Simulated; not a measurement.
# Tuning the hybrid under G0W0: Al2O3 (Corundum)

Aim: G0W0 for Al2O3 (Corundum) as the exact-exchange fraction of the start is raised.

Main program and level: unnamed code; G0W0 on a series of starts, plane waves, PAW.

**The experiments to reproduce.**

- Gap 8.7 eV: optical band gap of host from absorption; optical absorption, quoted from earlier work; bulk crystal (high-purity reference sample) (quoted in “Multi-petahertz electron interference in Cr:Al2O3 solid-state material”, 2018, pmc:5906618).

### 1. Starting point

Symmetry: R-3c, No. 167, trigonal system. The conventional cell has a = 4.760 Å, b = 4.760 Å, c = 12.996 Å, α = 90.00°, β = 90.00°, γ = 120.00°. Al has 6 O at 1.85 to 1.97 Å nearest. Nearest to O lie 4 Al at 1.85 to 1.97 Å. Farther neighbours and most contacts between anions are not listed.

The cell and positions come from the Crystallography Open Database and are kept as given unless a step says otherwise.

### 2. Start PBE

G0W0 replaces the xc potential by the self-energy, built once from these orbitals. Only a window of levels is corrected, while the sums run over the empty bands that the input names. This step takes PAW set soft_1 files.

This step: G0W0 on PBE, plane waves, PAW; PAW set soft_1.

Input file input.yaml:

```yaml
crystal:
  lattice:
    - [2.38025, 1.3742379782, 4.3318666667]
    - [-2.38025, 1.3742379782, 4.3318666667]
    - [0.0, -2.7484759565, 4.3318666667]
  atoms:
    - { symbol: Al, position: [0.35216, 0.35216, 0.35216] }
    - { symbol: Al, position: [0.14784, 0.14784, 0.14784] }
    - { symbol: Al, position: [0.64784, 0.64784, 0.64784] }
    - { symbol: Al, position: [0.85216, 0.85216, 0.85216] }
    - { symbol: O, position: [0.55668, 0.94332, 0.25] }
    - { symbol: O, position: [0.25, 0.55668, 0.94332] }
    - { symbol: O, position: [0.94332, 0.25, 0.55668] }
    - { symbol: O, position: [0.44332, 0.05668, 0.75] }
    - { symbol: O, position: [0.75, 0.44332, 0.05668] }
    - { symbol: O, position: [0.05668, 0.75, 0.44332] }
kpoints:
  mp_grid: { grid: [4, 4, 4] }
hamiltonian:
  xc: pbe
  pseudopotentials: { kind: paw, paw: { folder: soft_1 } }
scf:
  occupations: { method: fixed }
gw:
  n_empty_bands: 354
  ecut_chi: 150.0
  qp_bands: [v3, c3]
  qp_kpoints: band_edges
  screening: { model: contour_deformation }
```

Launch:

```bash
> dft run input.yaml --threads 4 --pin off --max-ram 138240MiB --backend cuda --events-out ev --progress --plain --runs-dir out --devices 1 --max-vram 26GiB
```

Numbers of over 12 decimals in the logs are rounded to 6 here.

What it wrote:

```text
GPUs: using 1 of 1 available (devices: 1).
Engine: dft, x86_64-unknown-linux-gnu
Pseudopotentials: kind: paw
Pseudopotential: Al, paw, valence charge 3, recommended cutoff 420 eV (normal), soft_1/Al.paw
Pseudopotential: O, paw, valence charge 6, recommended cutoff 420 eV (normal), soft_1/O.paw
Functional definition: PBE
  parameter kappa = 0.804
  parameter beta = 0.066725
  exchange = pbe_x(kappa = kappa, mu = beta*pi^2/3)
  correlation = pbe_c(beta = beta)
device memory: the entry about to start is reckoned to put 2.1 GiB on a device that reports 51.1 GiB free (of which the cap on the GPU budget leaves the run 26.0 GiB)
GPU FFT provider: cuFFT
GPU libraries: cuBLAS 13.8.2, cuFFT 12.4.0, cuSOLVER 12.3.4
Crystal: 10 atoms, lattice volume = 85.018 Å³
Basis set: ecut = 420 eV, 1653 PW (Γ)
Bands: 34, of which v1, the nominal top of the filled ones, is band 24 counted from 1 (23 counted from 0)
Symmetry: 12 space group operations
Space group: R-3c (ITA 167), of the structure as read, at distance tolerance 4.4e-5 Å
k-points: 13 of 64
Non-local potential: Al, projectors of the file, l = 0: 2, l = 1: 2, l = 2: 1
Non-local potential: O, projectors of the file, l = 0: 2, l = 1: 2, l = 2: 1
PAW form: soft (Blöchl's): semilocal exchange-correlation on the pseudo side does not see the compensation charge
PAW one-centre angular grid: Al, 110 points (default); XC on 64 Gauss nodes
PAW one-centre angular grid: O, 110 points (default); XC on 64 Gauss nodes
Initial density: superposition of atomic densities (chi_scale 0.1, normalization cell, long waves kept (reshape's long-wave potential 0.00 eV rms))
Initial wavefunctions: pseudopotential atomic-orbital guess
GPU buffer pool allocated for 46656 grid points (all kernels)
GPU transforms: local potential and band sums: pruned to the plane-wave sphere, on 36×36×36
Functional: x = pbe(κ = 0.804, μ = 0.219515), c = pbe(β = 0.066725)
SCF iter   1: F=—  HF=-5573.283161 eV  |F-HF|=—  |Δ(HF+E_count)|=         —  Δρ=1.32e-1  dr2=1.37e1  ethr=3.10e-3  ⟨swp⟩=5.0  Hψ=1664  notcnv=0  defer=89
preconditioner: auto → Resta (q_TF=auto, 2.480 Å⁻¹)  ε∞=3.3  [insulator: Δε(μ)=7.217 eV  Ē_g=18.518 eV  n_scr=20 (ndim 8)  ℏωp=27.9 eV  f_vac=0.000  ε∞_Penn≈3.3]
SCF iter   2: F=—  HF=-5569.695473 eV  |F-HF|=—  |Δ(HF+E_count)|=    3.59e0  Δρ=4.29e-2  dr2=7.71e-1  ethr=3.10e-3  ⟨swp⟩=2.8  Hψ=955  notcnv=0  defer=95
SCF iter   3: F=—  HF=-5569.601322 eV  |F-HF|=—  |Δ(HF+E_count)|=   9.42e-2  Δρ=2.21e-2  dr2=2.33e-1  ethr=1.61e-3  ⟨swp⟩=1.7  Hψ=412  notcnv=0  defer=97
SCF iter   4: F=—  HF=-5569.599411 eV  |F-HF|=—  |Δ(HF+E_count)|=   1.91e-3  Δρ=1.49e-3  dr2=9.80e-4  ethr=4.86e-4  ⟨swp⟩=3.0  Hψ=732  notcnv=0  defer=102
SCF iter   5: F=—  HF=-5569.600867 eV  |F-HF|=—  |Δ(HF+E_count)|=   1.46e-3  Δρ=2.03e-4  dr2=4.15e-5  ethr=2.04e-6  ⟨swp⟩=2.0  Hψ=690  notcnv=0  defer=104
SCF iter   6: F=—  HF=-5569.600922 eV  |F-HF|=—  |Δ(HF+E_count)|=   5.47e-5  Δρ=4.93e-5  dr2=2.27e-6  ethr=8.65e-8  ⟨swp⟩=2.0  Hψ=757  notcnv=0  defer=93
SCF iter   7: F=-5569.600924 eV  HF=-5569.600924 eV  |F-HF|=1.83e-8  |Δ(HF+E_count)|=   2.24e-6  Δρ=5.69e-6  dr2=1.82e-8  ethr=2.08e-10  ⟨swp⟩=10.6  Hψ=2418  notcnv=0
SCF 1 converged in 7 iterations: F = -5569.600924 eV  dr2 = 1.82e-8
[...]
device memory: the entry about to start is reckoned to put 2.9 GiB on a device that reports 51.2 GiB free (of which the cap on the GPU budget leaves the run 26.0 GiB)
NSCF: frozen V_eff on 13 k-points
[...]
device memory: the entry about to start is reckoned to put 5.8 GiB on a device that reports 51.2 GiB free (of which the cap on the GPU budget leaves the run 26.0 GiB)
NSCF: frozen V_eff on 13 k-points
G₀W₀ screening: q 1/13
[... further progress lines ...]
device memory: the entry about to start is reckoned to put 0.5 GiB on a device that reports 74.6 GiB free (of which the cap on the GPU budget leaves the run 26.0 GiB)
NSCF: frozen V_eff on 1 k-points
device memory: the entry about to start is reckoned to put 0.5 GiB on a device that reports 74.6 GiB free (of which the cap on the GPU budget leaves the run 26.0 GiB)
NSCF: frozen V_eff on 1 k-points
device memory: the entry about to start is reckoned to put 0.5 GiB on a device that reports 74.6 GiB free (of which the cap on the GPU budget leaves the run 26.0 GiB)
NSCF: frozen V_eff on 1 k-points
SCF converged after 7 iterations
Free energy (F): -5569.600924 eV
Harris-Foulkes:  -5569.600924 eV  (|F-HF|=1.83e-8)
Internal energy: -5569.600924 eV  (E = F + TS)
E sigma→0 (E₀):  -5569.600924 eV
Fermi energy:    7.710783 eV
--- Per-component energies (eV) ---
  E_band       = 65.104033
  E_kinetic    = 1142.609351
  E_local      = -1962.104177  (includes V_loc(G=0)·N_el)
  E_nonlocal   = 351.502649
  E_hartree    = 747.025918
  E_xc         = -592.509072
  E_vxc        = -681.453443  (∫ρ·V_xc dr)
  E_paw        = -2858.399773  (= ΣΔE_a)
  E_vpaw       = -279.507019  (= ΣTr[D̂ρ^β])
  E_aug_tail   = 0.004748  (compensation charges beyond the density's cutoff)
  E_ewald      = -2397.730569
  E_smearing   = -0.000000  (= −TS)
  E_closure    = 0.000000  (closes the sum)
  Σ components = -5569.600924   (vs F -5569.600924, Δ=0.00e0)
--- Band table (eV; the first three rows and the last of 13) ---
  k-point 0: bands = [... 20 lower, 7.2136, 7.6663, 7.6663, 7.7108, 13.9301, 16.8794, 18.4754, 19.2576, ... 6 higher]
  k-point 1: bands = [... 20 lower, 6.9466, 7.2614, 7.5565, 7.5980, 15.1839, 17.7817, 17.8729, 18.5133, ... 6 higher]
  k-point 2: bands = [... 20 lower, 6.8017, 6.8017, 7.4371, 7.4371, 17.1843, 17.1843, 17.3711, 17.3711, ... 6 higher]
  k-point 12: bands = [... 20 lower, 7.3281, 7.3281, 7.3281, 7.3281, 16.3932, 16.3932, 18.8232, 18.8232, ... 6 higher]
--- G₀W₀: contour deformation, 6 samples at zero and on the imaginary axis and 2 off it, 64 q-points, 354 empty bands' worth ---
  eigenvalues of the whole cell's RPA ε∞ on this k-mesh (on a slab, of 1 + 4πα/V) = 3.0628, 3.0912, 3.0912; static W/v taken at q = 0 is 0.324437
  bands read: the sum over 378 bands ends inside a degenerate multiplet in 2 slots, whose members it reads at an even weight; the widest, k=12: bands 377 to 380 (counted from 1) at 2/4 each
  gw.qp_kpoints: band_edges: 11 of 13 stored k-points solved, in 1 pass; an edge of the gap read off the rows below is read off those points alone
    valence top: of the k-points left out ik 10 came nearest to being solved in a further pass, in band 24 (counted from 1, as in the quasiparticle table): it holds the edge there only if its correction is more favourable than any solved in that band by at least 0.513 eV; those differ by 0.113 eV
    conduction bottom: of the k-points left out ik 10 came nearest to being solved in a further pass, in band 25 (counted from 1, as in the quasiparticle table): it holds the edge there only if its correction is more favourable than any solved in that band by at least 2.656 eV; those differ by 0.390 eV
    ik  band        ε_KS         Σx   Σc(E_QP)       V_xc       Z   E_QP_lin       E_QP  E_QP is
     0    22      7.6663   -26.9912     4.2195   -21.3946  0.8072     6.2765     6.2891  root
     0    23      7.6663   -26.9912     4.2195   -21.3946  0.8072     6.2765     6.2891  root
     0    24      7.7108   -26.9143     4.1664   -21.3882  0.8079     6.3389     6.3511  root
     0    25     13.9301   -11.3941    -3.9308   -16.6439  0.8504    15.2566    15.2490  root
     0    26     16.8794    -7.9219    -4.3729   -13.5409  0.8556    18.1334    18.1254  root
     0    27     18.4754   -10.0558    -4.6112   -16.4341  0.8460    20.2604    20.2424  root
     1    22      7.2614   -26.5361     4.3539   -20.7088  0.8046     5.7725     5.7880  root
     1    23      7.5565   -26.8150     4.2731   -21.1275  0.8062     6.1285     6.1421  root
     1    24      7.5980   -26.8055     4.2440   -21.1619  0.8066     6.1852     6.1985  root
     1    25     15.1839   -11.9950    -3.9879   -17.4288  0.8436    16.6396    16.6298  root
     1    26     17.7817    -9.4644    -4.4907   -15.5248  0.8493    19.3648    19.3514  root
     1    27     17.8729    -8.6902    -4.4629   -14.5658  0.8481    19.2966    19.2856  root
     2    22      6.8017   -26.1465     4.4534   -20.1252  0.8029     5.2151     5.2338  root
     2    23      7.4371   -26.6216     4.3317   -20.8365  0.8051     5.9689     5.9838  root
[...]
12    23      7.3281   -26.7489     4.3110   -20.9908  0.8057     5.8664     5.8810  root
    12    24      7.3281   -26.7489     4.3110   -20.9908  0.8057     5.8664     5.8810  root
    12    25     16.3932   -10.5537    -4.2536   -16.2502  0.8440    17.8470    17.8361  root
    12    26     16.3932   -10.5537    -4.2536   -16.2502  0.8440    17.8470    17.8361  root
    12    27     18.8232    -7.1313    -4.5732   -13.0447  0.8561    20.1735    20.1634  root
```

It took 16 s on 1 × NVIDIA H100 80GB HBM3 (shared by 3 runs) with 4 threads of AMD EPYC 7R13 (Zen 3), shared host; peak memory 1.4 GiB; 22 s of CPU time.

This step gave:

| Quantity | Value |
| --- | --- |
| bands summed | 378 |
| RPA ε∞ on this mesh (eigenvalues) | 3.063, 3.091, 3.091 |
| plane waves in the screening matrix | 339 |
| q-points in the mesh | 64 |
| G0W0 gap on the mesh | 8.898 eV |
| k of the valence top | 0, 0, 0 |
| k of the conduction bottom | 0, 0, 0 |
| starting gap on the mesh | 6.219 eV |
| Z at the valence top | 0.8079 |
| Z at the conduction bottom | 0.8504 |
| least direct G0W0 gap on the computed points | 8.898 eV |

The gap on the mesh goes from 6.22 eV to 8.90 eV, a correction of +2.68 eV. Between the two edge states, bare exchange in place of the xc potential would open the gap by 10.78 eV, and correlation takes back 8.10 eV.

### 3. Start PBE with 20 % screened exact exchange

The share of exact exchange in the start is moved, to follow start and result together. These starts are built on PBE, whatever the semilocal base run was.

This step: G0W0 on PBE, screened, (fraction 0.2, omega 0.2078 1/A), plane waves, PAW; PAW set soft_1.

input.yaml, as its differences from that of step 2:

```diff
@@ -19,3 +19,6 @@
 hamiltonian:
-  xc: pbe
+  xc:
+    exchange: pbe
+    correlation: pbe
+    exx: { coeff: 0.2, omega: 0.2078 }
   pseudopotentials: { kind: paw, paw: { folder: soft_1 } }
```

What it wrote:

```text
GPUs: using 1 of 1 available (devices: 1).
[...]
davidson cushion auto → on  (no smearing: the cushion is to keep the highest requested band from converging to the state above it; pin scf.eigensolver.cushion to override)
[...]
GPU FFT provider: cuFFT
GPU libraries: cuBLAS 13.8.2, cuFFT 12.4.0, cuSOLVER 12.3.4
Crystal: 10 atoms, lattice volume = 85.018 Å³
Basis set: ecut = 420 eV, 1653 PW (Γ)
Bands: 34, of which v1, the nominal top of the filled ones, is band 24 counted from 1 (23 counted from 0)
Symmetry: 12 space group operations
[...]
k-points: 13 of 64
[...]
GPU buffer pool allocated for 46656 grid points (all kernels)
[...]
SCF iter   1: F=—  HF=-5573.273122 eV  |F-HF|=—  |Δ(HF+E_count)|=         —  Δρ=1.32e-1  dr2=1.38e1  ethr=1.00e-1  ⟨swp⟩=5.2  Hψ=1597  notcnv=0
[...]
0    22      6.6362   -26.9956     3.8645   -22.3896  0.8276     5.8918     5.8946  root
     0    23      6.6362   -26.9956     3.8645   -22.3896  0.8276     5.8918     5.8946  root
     0    24      6.6921   -26.9415     3.8219   -22.3913  0.8282     5.9612     5.9638  root
     0    25     14.3960   -11.0400    -3.7904   -15.9439  0.8667    15.5139    15.5095  root
     0    26     17.3765    -7.7009    -4.1516   -12.8692  0.8715    18.3972    18.3931  root
     0    27     19.1290    -9.7745    -4.3473   -15.5392  0.8634    20.5554    20.5464  root
     1    22      6.1870   -26.5642     3.9798   -21.7774  0.8253     5.3765     5.3800  root
     1    23      6.5104   -26.8292     3.9069   -22.1561  0.8268     5.7412     5.7443  root
[...]
12    24      6.2681   -26.7572     3.9364   -22.0301  0.8264     5.4741     5.4774  root
    12    25     16.9315   -10.1072    -4.0531   -15.3251  0.8617    18.1019    18.0963  root
    12    26     16.9315   -10.1072    -4.0531   -15.3251  0.8617    18.1019    18.0963  root
    12    27     19.3803    -6.9569    -4.3112   -12.3299  0.8721    20.4470    20.4421  root
[key lines of the parts left out:]
Free energy (F): -5570.724401 eV
Fermi energy:    6.692133 eV
```

Run time: 42 s. Hardware: 1 × NVIDIA H100 80GB HBM3 (shared by 3 runs) with 4 threads; peak memory 1.8 GiB; 60 s of CPU time.

Numbers from this step:

```yaml
bands_summed: 378
rpa_eps_infinity_on_this_mesh_eigenvalues: 2.761, 2.781, 2.781
plane_waves_in_the_screening_matrix: 339
q_points_in_the_mesh: 64
g0w0_gap_on_the_mesh: 9.546 eV
k_of_the_valence_top: 0, 0, 0
k_of_the_conduction_bottom: 0, 0, 0
starting_gap_on_the_mesh: 7.704 eV
z_at_the_valence_top: 0.8282
z_at_the_conduction_bottom: 0.8667
least_direct_g0w0_gap_on_the_computed_points: 9.546 eV
```

Against the run with 4×4×4 mesh, 354 empty bands, screening to 150 eV, PAW set soft_1 files on PBE, the gap moves by +0.65 eV, while the start moved by +1.48 eV.

### 4. Start PBE with 35 % screened exact exchange

This step: G0W0 on PBE, screened, (fraction 0.35, omega 0.2078 1/A), plane waves, PAW; PAW set soft_1.

input.yaml, as its differences from that of step 3:

```diff
@@ -22,3 +22,3 @@
     correlation: pbe
-    exx: { coeff: 0.2, omega: 0.2078 }
+    exx: { coeff: 0.35, omega: 0.2078 }
   pseudopotentials: { kind: paw, paw: { folder: soft_1 } }
```

What it wrote:

```text
GPUs: using 1 of 1 available (devices: 1).
[...]
GPU FFT provider: cuFFT
GPU libraries: cuBLAS 13.8.2, cuFFT 12.4.0, cuSOLVER 12.3.4
Crystal: 10 atoms, lattice volume = 85.018 Å³
Basis set: ecut = 420 eV, 1653 PW (Γ)
Bands: 34, of which v1, the nominal top of the filled ones, is band 24 counted from 1 (23 counted from 0)
Symmetry: 12 space group operations
[...]
k-points: 13 of 64
[...]
1    22      5.3623   -26.5807     3.7283   -22.6015  0.8388     5.1111     5.1114  root
     1    23      5.7065   -26.8373     3.6614   -22.9503  0.8402     5.4806     5.4809  root
[...]
12    24      5.4542   -26.7620     3.6858   -22.8326  0.8398     5.2104     5.2107  root
    12    25     17.3382    -9.7917    -3.9110   -14.6430  0.8731    18.2816    18.2785  root
    12    26     17.3382    -9.7917    -3.9110   -14.6430  0.8731    18.2816    18.2785  root
    12    27     19.7987    -6.8457    -4.1330   -11.8185  0.8824    20.6411    20.6385  root
[key lines of the parts left out:]
Free energy (F): -5571.719397 eV
Fermi energy:    5.907905 eV
```

Run time: 52 s. Hardware: 1 × NVIDIA H100 80GB HBM3 (shared by 3 runs) with 4 threads; peak memory 1.8 GiB.

Numbers from this step:

```yaml
bands_summed: 378
rpa_eps_infinity_on_this_mesh_eigenvalues: 2.583, 2.599, 2.599
plane_waves_in_the_screening_matrix: 339
g0w0_gap_on_the_mesh: 9.988 eV
k_of_the_valence_top: 0, 0, 0
k_of_the_conduction_bottom: 0, 0, 0
starting_gap_on_the_mesh: 8.852 eV
least_direct_g0w0_gap_on_the_computed_points: 9.988 eV
```

Against the run with 4×4×4 mesh, 354 empty bands, screening to 150 eV, PAW set soft_1 files on PBE with 20 % screened exact exchange, the gap moves by +0.44 eV, while the start moved by +1.15 eV.

### 5. Start PBE with 50 % screened exact exchange

This step: G0W0 on PBE, screened, (fraction 0.5, omega 0.2078 1/A), plane waves, PAW; PAW set soft_1.

input.yaml, as its differences from that of step 4:

```diff
@@ -22,3 +22,3 @@
     correlation: pbe
-    exx: { coeff: 0.35, omega: 0.2078 }
+    exx: { coeff: 0.5, omega: 0.2078 }
   pseudopotentials: { kind: paw, paw: { folder: soft_1 } }
```

What it wrote:

```text
GPUs: using 1 of 1 available (devices: 1).
[...]
GPU FFT provider: cuFFT
GPU libraries: cuBLAS 13.8.2, cuFFT 12.4.0, cuSOLVER 12.3.4
Crystal: 10 atoms, lattice volume = 85.018 Å³
Basis set: ecut = 420 eV, 1653 PW (Γ)
Bands: 34, of which v1, the nominal top of the filled ones, is band 24 counted from 1 (23 counted from 0)
Symmetry: 12 space group operations
[...]
k-points: 13 of 64
[...]
1    22      4.5227   -26.5947     3.4991   -23.4427  0.8509     4.8695     4.8700  root
     1    23      4.8873   -26.8441     3.4379   -23.7622  0.8522     5.2429     5.2434  root
[...]
12    24      4.6256   -26.7661     3.4582   -23.6529  0.8519     4.9700     4.9706  root
    12    25     17.7459    -9.4909    -3.7759   -13.9724  0.8832    18.4530    18.4515  root
    12    26     17.7459    -9.4909    -3.7759   -13.9724  0.8832    18.4530    18.4515  root
    12    27     20.2173    -6.7478    -3.9681   -11.3237  0.8914    20.8262    20.8251  root
[key lines of the parts left out:]
Free energy (F): -5572.834625 eV
Fermi energy:    5.107742 eV
```

The job ended after 52 s (1 × NVIDIA H100 80GB HBM3 (shared by 3 runs) with 4 threads; peak memory 1.8 GiB; 62 s of CPU time).

This step gave:

| Property | Result |
| --- | --- |
| bands summed | 378 |
| RPA ε∞ on this mesh (eigenvalues) | 2.435, 2.448, 2.448 |
| plane waves in the screening matrix | 339 |
| G0W0 gap on the mesh | 10.40 eV |
| k of the valence top | 0, 0, 0 |
| k of the conduction bottom | 0, 0, 0 |
| starting gap on the mesh | 10.03 eV |
| least direct G0W0 gap on the computed points | 10.40 eV |

Against the run with 4×4×4 mesh, 354 empty bands, screening to 150 eV, PAW set soft_1 files on PBE with 35 % screened exact exchange, the gap moves by +0.41 eV, while the start moved by +1.17 eV.

(Continued in part 2 of 2.)

[Paths, hosts, dates, memory and timing lines, banners, echoed tables and standing remarks are left out of the program output.]

[Logs are printed without paths, hosts, clocks, repeated set-up lines and the standing remarks that a program may print on its own settings, such as how far it seeks lower states.]

[Runs of the session that timed out or met a known fault of the program may be left out.]

[Cells called generated may have been cut or substituted from an entry of the Crystallography Open Database or the Materials Project.]

[Hosts, paths, dates, database ids (printed as entryN), source tags and the programs' standing remarks are cut or masked in the printed files.]
